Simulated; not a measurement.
# The self-interstitial Ga_i (6-fold void) in GaN (P6_3mc) at charge +3, part 2 of 2

One charge state (+3) of a self-interstitial in GaN (P6_3mc), run in a cell of 72 host atoms with 1 Ga put in.

Plane-wave PAW DFT, r2SCAN and HSE06; relaxation and single points of a defect supercell at fixed charge in a uniform background.

So far. Step 3 (Levels and charges at this geometry): Under r2SCAN at the first k-point of a 2×2×2 shifted mesh, the highest filled state is spread over 36 of 73 atoms, and the lowest empty one, 3.15 eV above it, is spread over 10 of 73 atoms.

**4. Geometry, HSE06**

Level of this step: plane-wave PAW DFT, HSE06; relaxation of all atoms of a supercell at fixed charge in a uniform background.

A change of functional changes the forces, most of all where a carrier localises, so the structure is relaxed again under HSE06.

The sampling is now one point at (¼, ¼, ¼).

qp3.hrelax/input.yaml

```yaml
crystal:
  checkpoint: "../qp3.relax.run"
  host: checkpoint
total_charge: 3
basis:
  ecutwfc: 420
  xc_grid: 2
hamiltonian:
  xc: hse06
kpoints:
  mp_grid: { grid: [1, 1, 1], shift: [0.25, 0.25, 0.25] }
scf:
  occupations: { method: fixed }
  max_iter: 60
output:
  forces: true
  charged_corrections:
    epsilon: [5.84, 5.84, 6.02]
    static_epsilon: [10.1, 10.1, 11.18]
    defect_position: [0.72109, 0.775513, 0.34375]
relax:
  f_tol: 0.03
  max_steps: 40
  escape_saddle: false
checkpoint:
  write: "../qp3.hrelax.run"
  compress: false
  write_wavefunctions: true
  write_every: 100000
```

Launch:

```bash
> dft run input.yaml --threads 32 --pin off --max-ram 84787MiB --backend cuda --events-out ev --progress --plain --runs-dir out --max-vram 78GiB
```

Numbers of over 12 decimals in the logs are rounded to 6 here.

The log of the run:

```text
[...]
Warning: kpoints.mp_grid.shift: disabling space-group detection — at a shift other than 0 and half a step a hybrid functional's run that is held to the crystal's symmetry can end above its lowest state, and by default nothing tells of it, so the full k-mesh [...]
[...]
exact exchange: scf.exx.singularity resolves to wigner_seitz, which cuts the screened interaction at the faces of the exchange supercell's Wigner-Seitz cell, so that each pair interacts once, at the shortest of its separations (the periodic images that this [...]
[...]
davidson cushion auto → on  (no smearing: the cushion is to keep the highest requested band from converging to the state above it; pin scf.eigensolver.cushion to override)
[...]
Crystal: 73 atoms, lattice volume = 818.710 Å³
Basis set: ecut = 420 eV, 15995 PW (Γ), exchange–correlation on 128×128×144 points (8 copies of the dense FFT grid, shifted against one another)
[...]
Free energy (F): -153876.114932 eV
[...]
Internal energy: -153876.114932 eV  (E = F + TS)
E sigma→0 (E₀):  -153876.114932 eV
Fermi energy:    8.862543 eV
[...]
--- Forces (eV/Å), atoms counted from 1 ---
  atom   1  Ga    -0.00010759    -0.00035686    -0.00441480
  atom   2  Ga     0.00051451    -0.00019205    -0.00480655
  [... 4 atoms left out ...]
  [... 67 more lines of this table ...]
  max |Σ_I F_I| component: 4.55e-3 eV/Å
[...]
--- Band table (eV) ---
[...]
guard bands above this table: 37 of the run's 402 bands. The solve was not asked for them (output.publish_guard_bands: true or output.eigenvalues: true publishes all)
--- Relaxed structure (3 steps of the walk, 3 accepted, 0 SCFs on fresh bases) ---
  F+E_penalty+E_count = -153876.11493176 eV   max|allowed force component| = 1.740e-2 eV/Å
  atoms:
    - { symbol: Ga, position: [0.221952, 0.112997, 0.249152] }
    - { symbol: Ga, position: [0.111021, 0.223905, 0.501706] }
    [... 4 atoms left out ...]
  [... 67 more lines of this table ...]
```

It took 16 s on 1 × NVIDIA GB200 with 32 threads of Arm Neoverse V2, shared host; peak memory 2.7 GiB.

Relaxation path:

| step | energy less that of the first step (eV) | largest force component (eV/Å) |
| --- | --- | --- |
| 1 | 0.0000 | 0.1305 |
| 2 | -0.0030 | 0.0494 |
| 3 | -0.0036 | 0.0174 |

The largest force component ends at 0.0174 eV/Å, within the tolerance of 0.03 eV/Å. The energy fell by 0.00 eV.

Neighbours of Ga73 at the end:

| atom | distance (Å) |
| --- | --- |
| N43 | 1.930 |
| N35 | 1.933 |
| N67 | 1.934 |
| Ga41 | 2.411 |
| Ga33 | 2.422 |
| Ga65 | 2.422 |
| N36 | 2.507 |
| N68 | 2.509 |
| N60 | 2.530 |
| Ga34 | 2.555 |
| Ga66 | 2.556 |
| Ga58 | 2.558 |

**5. Single point on the relaxed structure**

This run also reports how far each state near the gap is spread.

qp3.hyb/input.yaml

```yaml
crystal:
  checkpoint: "../qp3.hrelax.run"
  host: checkpoint
total_charge: 3
basis:
  ecutwfc: 420
  xc_grid: 2
hamiltonian:
  xc: hse06
kpoints:
  mp_grid: { grid: [1, 1, 1], shift: [0.25, 0.25, 0.25] }
scf:
  occupations: { method: fixed }
  max_iter: 60
output:
  forces: true
  charged_corrections:
    epsilon: [5.84, 5.84, 6.02]
    static_epsilon: [10.1, 10.1, 11.18]
    defect_position: [0.72109, 0.775513, 0.34375]
  eigenvalues: true
  eigenstates: { localisation: true }
checkpoint:
  read: "../qp3.hrelax.run"
  write: "../qp3.hyb.run"
  compress: false
  write_wavefunctions: false
  write_every: 100000
```

The log of the run:

```text
[...]
GPU FFT provider: cuFFT
GPU libraries: cuBLAS 13.8.1, cuFFT 12.4.0, cuSOLVER 12.3.2
[...]
Crystal: 73 atoms, lattice volume = 818.710 Å³
Basis set: ecut = 420 eV, 15995 PW (Γ), exchange–correlation on 128×128×144 points (8 copies of the dense FFT grid, shifted against one another)
Bands: 402, of which v1, the nominal top of the filled ones, is band 329 counted from 1 (328 counted from 0)
Symmetry: 1 space group operations
k-points: 1
[...]
GPU buffer pool allocated for 294912 grid points (all kernels)
GPU transforms: local potential and band sums: pruned to the plane-wave sphere, on 64×64×72
[...]
Exchange kernel: α = 0.2500, screened, ω = 0.2079 Å⁻¹, Wigner–Seitz truncation, v(0) = 874.3708 eV·Å³, q-mesh 1×1×1, nearest image of the exchange supercell L = 9.55 Å, pair-density grid 45×45×50, without the augmentation charges, whose exchange is taken in [...]
Frozen-core exchange: fock
[...]
SCF iter   2: F=-153876.114932 eV  HF=-153876.114932 eV  |Δ(HF+E_count)|=   2.65e-9  Δρ=1.58e-6  dr2=4.67e-8  Hψ=1110
SCF 1 converged in 2 iterations: F = -153876.114932 eV  dr2 = 4.67e-8
  Residual-converged pass: ⟨swp⟩=2.0  Hψ=812  notcnv=0  max |occ|·‖R‖ = 5.0e-6 eV (tolerance 6.7e-6 eV)  dr2=4.75e-8  dr2_onsite=1.08e-9  max |Δocc| = 0.0e0
[...]
hybrid outer 1: dexx = +8.151e-9 eV, tail = 9.92e-8 eV
[...]
eigensolver tolerance schedule: the retry pair's looser diagonalisation over-reported the residual by 0.23 of it (diagonalisation noise at 0.25 of the residual, at the tolerance the schedule requests for it); [...]
[...]
SCF 2 converged in 4 iterations: F = -153876.114932 eV  dr2 = 8.90e-10
[...]
Free energy (F): -153876.114932 eV
[...]
Internal energy: -153876.114932 eV  (E = F + TS)
E sigma→0 (E₀):  -153876.114932 eV
Fermi energy:    8.862552 eV
[...]
--- Forces (eV/Å), atoms counted from 1 ---
  atom   1  Ga    -0.00003010    -0.00039327    -0.00425098
  atom   2  Ga     0.00034848    -0.00008480    -0.00469374
  [... 4 atoms left out ...]
  [... 67 more lines of this table ...]
  max |Σ_I F_I| component: 2.63e-5 eV/Å
[...]
--- Band table (eV) ---
[...]
```

Wall time 7.4 s (1 × NVIDIA GB200 with 32 threads); peak memory 2.5 GiB; 39 s of CPU time.

Under HSE06 at one point at (¼, ¼, ¼), the highest filled state is spread over 36 of 73 atoms, and the lowest empty one, 4.12 eV above it, is spread over 10 of 73 atoms.

**6. Outcome**

| Quantity | Value |
| --- | --- |
| charge | +3 |
| total moment | none, the run has no spin polarisation |
| energy gained in the first finished relaxation of this state as set up | 12.11 eV, from the start as set up |
| largest displacement from the places given at the start (HSE06) | 0.91 Å, counted against the far atoms |
| neighbours of Ga73 (HSE06) | N 1.93, N 1.93, N 1.93, Ga 2.41, Ga 2.42, Ga 2.42 Å |
| highest filled state at the first k-point (r2SCAN, 2×2×2 shifted mesh) | spread over 36 of 73 atoms |
| lowest empty state at the first k-point (r2SCAN, 2×2×2 shifted mesh) | 3.15 eV above it, spread over 10 of 73 atoms |
| highest filled state at the first k-point (HSE06, one point at (¼, ¼, ¼)) | spread over 36 of 73 atoms |
| lowest empty state at the first k-point (HSE06, one point at (¼, ¼, ¼)) | 4.12 eV above it, spread over 10 of 73 atoms |

In words: At charge +3 the cell relaxes by 12.11 eV from its start (a figure that depends in part on that start) in its first finished relaxation; after the last one (HSE06) atoms stand up to 0.91 Å from the places given at the start; at the first k-point (r2SCAN, 2×2×2 shifted mesh) the highest filled state is spread over 36 of 73 atoms and the lowest empty one lies 3.15 eV above it. The energy fell by 12.110 eV from the randomly displaced start; against the sites as typed, Ga73 ends farthest off, by 0.90 Å, once the mean shift is taken out. Ga73 ends 0.90 Å from where it was put, so the defect's name tells the start alone. Under HSE06, from the first step to the last the energy fell by 0.004 eV, and the largest move was 0.010 Å (N68). Limits (HSE06 results): one k-point off the zone centre stands for the whole zone.

[Logs are printed without paths, hosts, clocks, repeated set-up lines and the standing remarks that a program may print on its own settings, such as how far it seeks lower states.]

[Hosts, paths, dates, database ids (printed as entryN), source tags and the programs' standing remarks are cut or masked in the printed files.]

[A defect's name tells the site on which it was built; relaxed atoms can leave that site.]

[For some hosts the program warned that the k-mesh of the response run may be too coarse for force constants and the static dielectric constant; such warnings are not shown here.]
